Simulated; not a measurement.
# MgSc2S4 (Fd-3m): V_S, q = +2

One charge state (+2) of a vacancy in MgSc2S4 (Fd-3m), run in a cell of 56 host atoms with 1 S taken out.

Program: an electronic-structure code. Level of theory: plane-wave PAW DFT, PBEsol; relaxation and single points of a defect supercell at fixed charge in a uniform background. Results are calculated unless marked as measured.

Most raw output is cut from this account.

## (1) Set-up

The cell holds 55 atoms: 8 Mg, 16 Sc and 31 S. Cell: a = 10.581 Å, b = 10.581 Å, c = 10.581 Å, α = 90.0°, β = 90.0°, γ = 90.0°. It derives from MgSc2S4 (space group Fd-3m). Nearest the centre at fractional (0.383, 0.617, 0.617): Mg6 at 2.44 Å, Sc12 at 2.56 Å, Sc13 at 2.56 Å, Sc18 at 2.56 Å, S54 at 3.50 Å, S39 at 3.50 Å, S40 at 3.50 Å, S47 at 3.74 Å. The cell carries charge +2.

Known beforehand: the electronic dielectric constant, 6.61, and the static one, 15.67, from a response run on this crystal (DFPT, PBEsol) at that run's own cell.

The cell's shortest repeat is 10.6 Å.

## (2) Relaxation, PBEsol

Each atom starts 0.05 Å or so off its site in a random direction: a symmetric start keeps its symmetry, and would miss off-centre moves and Jahn–Teller distortions. Forces are taken at one point at (¼, ¼, ¼). The cell holds 2 electrons fewer than the neutral one, with a uniform background that keeps it neutral on the whole.

The input, qp2.relax/input.yaml:

```yaml
crystal:
  lattice:
    - [10.58071308, 0.0, 0.0]
    - [0.0, 10.58071308, 0.0]
    - [0.0, 0.0, 10.58071308]
  atoms:
    - { symbol: Mg, position: [0.0, 0.0, 0.0] }
    - { symbol: Mg, position: [0.0, 0.5, 0.5] }
    - { symbol: Mg, position: [0.5, 0.0, 0.5] }
    - { symbol: Mg, position: [0.5, 0.5, 0.0] }
    - { symbol: Mg, position: [0.25, 0.25, 0.25] }
    - { symbol: Mg, position: [0.25, 0.75, 0.75] }
    - { symbol: Mg, position: [0.75, 0.25, 0.75] }
    - { symbol: Mg, position: [0.75, 0.75, 0.25] }
    - { symbol: Sc, position: [0.125, 0.125, 0.625] }
    - { symbol: Sc, position: [0.125, 0.625, 0.125] }
    - { symbol: Sc, position: [0.625, 0.125, 0.125] }
    - { symbol: Sc, position: [0.625, 0.625, 0.625] }
    - { symbol: Sc, position: [0.375, 0.375, 0.625] }
    - { symbol: Sc, position: [0.375, 0.875, 0.125] }
    - { symbol: Sc, position: [0.875, 0.375, 0.125] }
    - { symbol: Sc, position: [0.875, 0.875, 0.625] }
    - { symbol: Sc, position: [0.375, 0.125, 0.875] }
    - { symbol: Sc, position: [0.375, 0.625, 0.375] }
    - { symbol: Sc, position: [0.875, 0.125, 0.375] }
    - { symbol: Sc, position: [0.875, 0.625, 0.875] }
    - { symbol: Sc, position: [0.125, 0.375, 0.875] }
    - { symbol: Sc, position: [0.125, 0.875, 0.375] }
    - { symbol: Sc, position: [0.625, 0.375, 0.375] }
    - { symbol: Sc, position: [0.625, 0.875, 0.875] }
    - { symbol: S, position: [0.38308278, 0.11691722, 0.11691722] }
    - { symbol: S, position: [0.88308278, 0.11691722, 0.61691722] }
    - { symbol: S, position: [0.88308278, 0.61691722, 0.11691722] }
    - { symbol: S, position: [0.36691722, 0.36691722, 0.86691722] }
    - { symbol: S, position: [0.36691722, 0.86691722, 0.36691722] }
    - { symbol: S, position: [0.86691722, 0.36691722, 0.36691722] }
    - { symbol: S, position: [0.86691722, 0.86691722, 0.86691722] }
    - { symbol: S, position: [0.36691722, 0.13308278, 0.63308278] }
    - { symbol: S, position: [0.36691722, 0.63308278, 0.13308278] }
    - { symbol: S, position: [0.86691722, 0.13308278, 0.13308278] }
    - { symbol: S, position: [0.86691722, 0.63308278, 0.63308278] }
    - { symbol: S, position: [0.11691722, 0.11691722, 0.38308278] }
    - { symbol: S, position: [0.11691722, 0.61691722, 0.88308278] }
    - { symbol: S, position: [0.61691722, 0.11691722, 0.88308278] }
    - { symbol: S, position: [0.61691722, 0.61691722, 0.38308278] }
    - { symbol: S, position: [0.38308278, 0.38308278, 0.38308278] }
    - { symbol: S, position: [0.38308278, 0.88308278, 0.88308278] }
    - { symbol: S, position: [0.88308278, 0.38308278, 0.88308278] }
    - { symbol: S, position: [0.88308278, 0.88308278, 0.38308278] }
    - { symbol: S, position: [0.13308278, 0.36691722, 0.63308278] }
    - { symbol: S, position: [0.13308278, 0.86691722, 0.13308278] }
    - { symbol: S, position: [0.63308278, 0.36691722, 0.13308278] }
    - { symbol: S, position: [0.63308278, 0.86691722, 0.63308278] }
    - { symbol: S, position: [0.13308278, 0.13308278, 0.86691722] }
    - { symbol: S, position: [0.13308278, 0.63308278, 0.36691722] }
    - { symbol: S, position: [0.63308278, 0.13308278, 0.36691722] }
    - { symbol: S, position: [0.63308278, 0.63308278, 0.86691722] }
    - { symbol: S, position: [0.11691722, 0.38308278, 0.11691722] }
    - { symbol: S, position: [0.11691722, 0.88308278, 0.61691722] }
    - { symbol: S, position: [0.61691722, 0.38308278, 0.61691722] }
    - { symbol: S, position: [0.61691722, 0.88308278, 0.11691722] }
  host:
    repeats: [1, 1, 1]
    atoms:
      - { symbol: Mg, position: [0.0, 0.0, 0.0] }
      - { symbol: Mg, position: [0.0, 0.5, 0.5] }
      # ... 54 more atoms of the perfect host
total_charge: 2
basis:
  ecutwfc: 420
  xc_grid: 2
hamiltonian:
  xc: pbesol
kpoints:
  mp_grid: { grid: [1, 1, 1], shift: [0.25, 0.25, 0.25] }
scf:
  occupations: { method: fixed }
  max_iter: 60
output:
  forces: true
  charged_corrections:
    epsilon: 6.61
    static_epsilon: 15.67
    defect_position: [0.383083, 0.616917, 0.616917]
relax:
  f_tol: 0.02
  max_steps: 80
  random_displacement: { amplitude: 0.05, seed: 6362 }
checkpoint:
  write: "../qp2.relax.run"
  compress: false
  write_wavefunctions: true
  write_every: 100000
```

Launch:

```console
> dft run input.yaml --threads 4 --pin off --max-ram 7536MiB --backend cpu --events-out ev --progress --plain --runs-dir out
```

It took 2.5 min on 4 threads of Arm Neoverse V2, shared host; peak memory 2 GiB; 9.5 min of CPU time.

Step by step:

| step | energy less that of the first step (eV) | largest force component (eV/Å) |
| --- | --- | --- |
| 1 | 0.0000 | 2.4149 |
| 2 | -1.5531 | 0.7047 |
| 3 | -2.0691 | 0.3425 |
| 4 | -2.2277 | 0.2047 |
| 5 | -2.2955 | 0.1447 |
| 6 | -2.3474 | 0.1190 |
| 7 | -2.4007 | 0.1281 |
| 8 | -2.4527 | 0.1152 |
| 9 | -2.4977 | 0.0887 |
| 10 | -2.5149 | 0.0566 |
| 11 | -2.5111 | 0.0794 |
| 12 | -2.5196 | 0.0218 |
| 13 | -2.5191 | 0.0322 |
| 14 | -2.5200 | 0.0116 |

Relaxation steps 11, 13 were tried and not accepted.

The atoms that moved most (Å, from the sites as typed, ahead of the random displacement, the mean shift of all atoms taken out):

| atom | dx | dy | dz | length |
| --- | --- | --- | --- | --- |
| Mg6 | -0.957 | 0.953 | 0.953 | 1.653 |
| Sc18 | 0.001 | 0.000 | -0.366 | 0.366 |
| Sc13 | 0.001 | -0.366 | 0.000 | 0.366 |
| Sc12 | 0.352 | 0.002 | 0.002 | 0.352 |
| Mg1 | -0.123 | 0.124 | 0.123 | 0.213 |
| S33 | -0.001 | 0.004 | -0.207 | 0.207 |
| S32 | -0.001 | -0.207 | 0.004 | 0.207 |
| S35 | 0.196 | 0.002 | 0.002 | 0.196 |

The largest force component ends at 0.0116 eV/Å, within the tolerance of 0.02 eV/Å. The energy fell by 2.52 eV, counted from the randomly displaced start.

The atoms nearest to the centre after the run:

| atom | distance (Å) |
| --- | --- |
| Sc12 | 2.914 |
| Sc18 | 2.925 |
| Sc13 | 2.928 |
| S40 | 3.375 |
| S39 | 3.384 |
| S54 | 3.386 |
| S29 | 3.746 |
| S28 | 3.750 |
| S49 | 3.751 |
| S47 | 3.753 |
| S44 | 3.754 |
| S51 | 3.755 |

## (3) Single point

Defect states can disperse in a cell of this size, so the energy is taken again at a 2×2×2 shifted mesh, on the relaxed structure. This run also reports how far each state near the gap is spread.

The sampling is now a 2×2×2 shifted mesh.

The input, qp2.point/input.yaml:

```yaml
crystal:
  checkpoint: "../qp2.relax.run"
  host: checkpoint
total_charge: 2
basis:
  ecutwfc: 420
  xc_grid: 2
hamiltonian:
  xc: pbesol
kpoints:
  mp_grid: { grid: [2, 2, 2], shift: [0.5, 0.5, 0.5] }
scf:
  occupations: { method: fermi_dirac, width: 0.01 }
  max_iter: 60
output:
  forces: true
  eigenvalues: true
  charged_corrections:
    epsilon: 6.61
    static_epsilon: 15.67
    defect_position: [0.383083, 0.616917, 0.616917]
  eigenstates: { localisation: true }
  populations: true
checkpoint:
  read: "../qp2.relax.run"
  write: "../qp2.point.run"
  compress: false
  write_wavefunctions: false
  write_every: 100000
```

It took 68 s on 4 threads; peak memory 5.2 GiB.

Under PBEsol at a 2×2×2 shifted mesh the largest force component on this structure is 0.04 eV/Å.

States next to the filling edge at the first k-point, on the run's own zero (eigenstates.tsv). The participation number counts the atoms that a state is spread over, of 55; bands count from 0.

| spin | band | energy (eV) | occupation | participation | largest share on | share |
| --- | --- | --- | --- | --- | --- | --- |
| both | 214 | 5.082 | 2.00 | 23.0 | S25 | 0.10 |
| both | 215 | 5.221 | 2.00 | 34.9 | S28 | 0.05 |
| both | 216 | 5.238 | 2.00 | 27.7 | S30 | 0.09 |
| both | 217 | 5.343 | 2.00 | 28.6 | S28 | 0.06 |
| both | 218 | 5.522 | 2.00 | 35.3 | S41 | 0.04 |
| both | 219 | 5.566 | 2.00 | 29.9 | S30 | 0.06 |
| both | 220 | 7.633 | 0.00 | 35.1 | Sc9 | 0.05 |
| both | 221 | 7.672 | 0.00 | 26.9 | Sc24 | 0.08 |
| both | 222 | 7.700 | 0.00 | 28.3 | Sc14 | 0.07 |
| both | 223 | 7.863 | 0.00 | 28.1 | Sc23 | 0.07 |
| both | 224 | 7.874 | 0.00 | 29.1 | Sc12 | 0.07 |

Under PBEsol at the first k-point of a 2×2×2 shifted mesh, the highest filled state is spread over 30 of 55 atoms, and the lowest empty one, 2.07 eV above it, is spread over 35 of 55 atoms.

Valence electrons by atom (Löwdin), nearest atoms first, with the excess over far atoms of the same element, which can also hold differences between inequivalent host sites (the log counts sites from 0):

| atom | distance from the centre (Å) | electrons | excess |
| --- | --- | --- | --- |
| Sc12 | 2.91 | 10.146 | -0.016 |
| Sc18 | 2.92 | 10.147 | -0.014 |
| Sc13 | 2.93 | 10.147 | -0.014 |
| S40 | 3.38 | 6.694 | 0.001 |
| S39 | 3.38 | 6.696 | 0.003 |
| S54 | 3.39 | 6.696 | 0.003 |
| S29 | 3.75 | 6.678 | -0.015 |
| S28 | 3.75 | 6.678 | -0.015 |

## (4) A twin run

The first relaxation is repeated from another random start, with a change in its input.

The input, qp2.try0/input.yaml:

```yaml
crystal:
  lattice:
    - [10.58071308, 0.0, 0.0]
    - [0.0, 10.58071308, 0.0]
    - [0.0, 0.0, 10.58071308]
  atoms:
    - { symbol: Mg, position: [0.0, 0.0, 0.0] }
    - { symbol: Mg, position: [0.0, 0.5, 0.5] }
[... 3 atom lines left out ...]
    - { symbol: Mg, position: [0.25, 0.75, 0.75] }
[... 5 atom lines left out ...]
    - { symbol: Sc, position: [0.625, 0.625, 0.625] }
    - { symbol: Sc, position: [0.375, 0.375, 0.625] }
[... 4 atom lines left out ...]
    - { symbol: Sc, position: [0.375, 0.625, 0.375] }
[... 9 atom lines left out ...]
    - { symbol: S, position: [0.36691722, 0.36691722, 0.86691722] }
    - { symbol: S, position: [0.36691722, 0.86691722, 0.36691722] }
[... 9 atom lines left out ...]
    - { symbol: S, position: [0.61691722, 0.61691722, 0.38308278] }
    - { symbol: S, position: [0.38308278, 0.38308278, 0.38308278] }
[... 3 atom lines left out ...]
    - { symbol: S, position: [0.13308278, 0.36691722, 0.63308278] }
[... 2 atom lines left out ...]
    - { symbol: S, position: [0.63308278, 0.86691722, 0.63308278] }
[... 3 atom lines left out ...]
    - { symbol: S, position: [0.63308278, 0.63308278, 0.86691722] }
[... 2 atom lines left out ...]
    - { symbol: S, position: [0.61691722, 0.38308278, 0.61691722] }
    - { symbol: S, position: [0.61691722, 0.88308278, 0.11691722] }
  host:
    repeats: [1, 1, 1]
    atoms:
      - { symbol: Mg, position: [0.0, 0.0, 0.0] }
      - { symbol: Mg, position: [0.0, 0.5, 0.5] }
      # ... 54 more atoms of the perfect host
total_charge: 2
basis:
  ecutwfc: 420
  xc_grid: 2
hamiltonian:
  xc: pbesol
kpoints:
  mp_grid: { grid: [1, 1, 1], shift: [0.25, 0.25, 0.25] }
scf:
  occupations: { method: fermi_dirac, width: 0.2 }
  max_iter: 60
output:
  forces: true
  charged_corrections:
    epsilon: 6.61
    static_epsilon: 15.67
    defect_position: [0.383083, 0.616917, 0.616917]
relax:
  f_tol: 0.02
  max_steps: 40
  random_displacement: { amplitude: 0.05, seed: 6459 }
```

The job ended after 2.7 min (4 threads; peak memory 2 GiB).

The run converged with other settings, drawn as a test and not checked for convergence; the results below rest on the first set.

What was changed: wide smearing.

Its energy stands 0.016 eV below that of the sound run, in free energy, which holds the smearing's entropy term.

From the caveats of place-levels on the PBEsol run of this state at a 2×2×2 shifted mesh, each cut to its opening words:

- charge +2: it parts from the run at its places by a charge that spreads by about 3.9 Å along one vector (1.8 Å or more is wide), by its potential at epsilon 6.61, taken [...]
- charge +2: the far atoms show a dipole or second moment of the defect's charge, for which the correction takes or leaves out 0.053 eV: further moments aren't read, and [...]

## (5) Summary of results

```json
{"charge": "+2", "total moment": "none, the run has no spin polarisation", "energy gained in the first finished relaxation of this state as set up": "2.52 eV, from the randomly displaced start", "largest displacement from the ideal sites": "1.65 Å", "atoms nearest to the centre": "Sc 2.91, Sc 2.92, Sc 2.93, S 3.38, S 3.38, S 3.39 Å", "highest filled state at the first k-point": "spread over 30 of 55 atoms", "lowest empty state at the first k-point": "2.07 eV above it, spread over 35 of 55 atoms"}
```

**Reading.** At charge +2 the cell relaxes by 2.52 eV from its start (a figure that depends in part on that start) in its first finished relaxation; after the last one (PBEsol) atoms stand up to 1.65 Å from the ideal sites; at the first k-point the highest filled state is spread over 30 of 55 atoms and the lowest empty one lies 2.07 eV above it. place-levels (PBEsol) holds charge +2 at 0 μB, and puts (+2/+1) at 1.86 eV (no change of the lowest state) above the valence top, with a gap of 1.46 eV. The energy fell by 2.520 eV from the randomly displaced start; against the sites as typed, Mg6 ends farthest off, by 1.65 Å, once the mean shift is taken out. Against a neutral run at the same places, place-levels reads the difference in charge as wide (3.91 Å where it is widest against the cell, wide from 1.83 Å); the carrier so read can be that of either run. Limits: PBEsol makes the gap too small and tends to spread out bound carriers.

[Logs are printed without paths, hosts, clocks, repeated set-up lines and the standing remarks that a program may print on its own settings, such as how far it seeks lower states.]

[Hosts, paths, dates, database ids (printed as entryN), source tags and the programs' standing remarks are cut or masked in the printed files.]

[A defect's name tells the site on which it was built; relaxed atoms can leave that site.]

[For some hosts the program warned that the k-mesh of the response run may be too coarse for force constants and the static dielectric constant; such warnings are not shown here.]
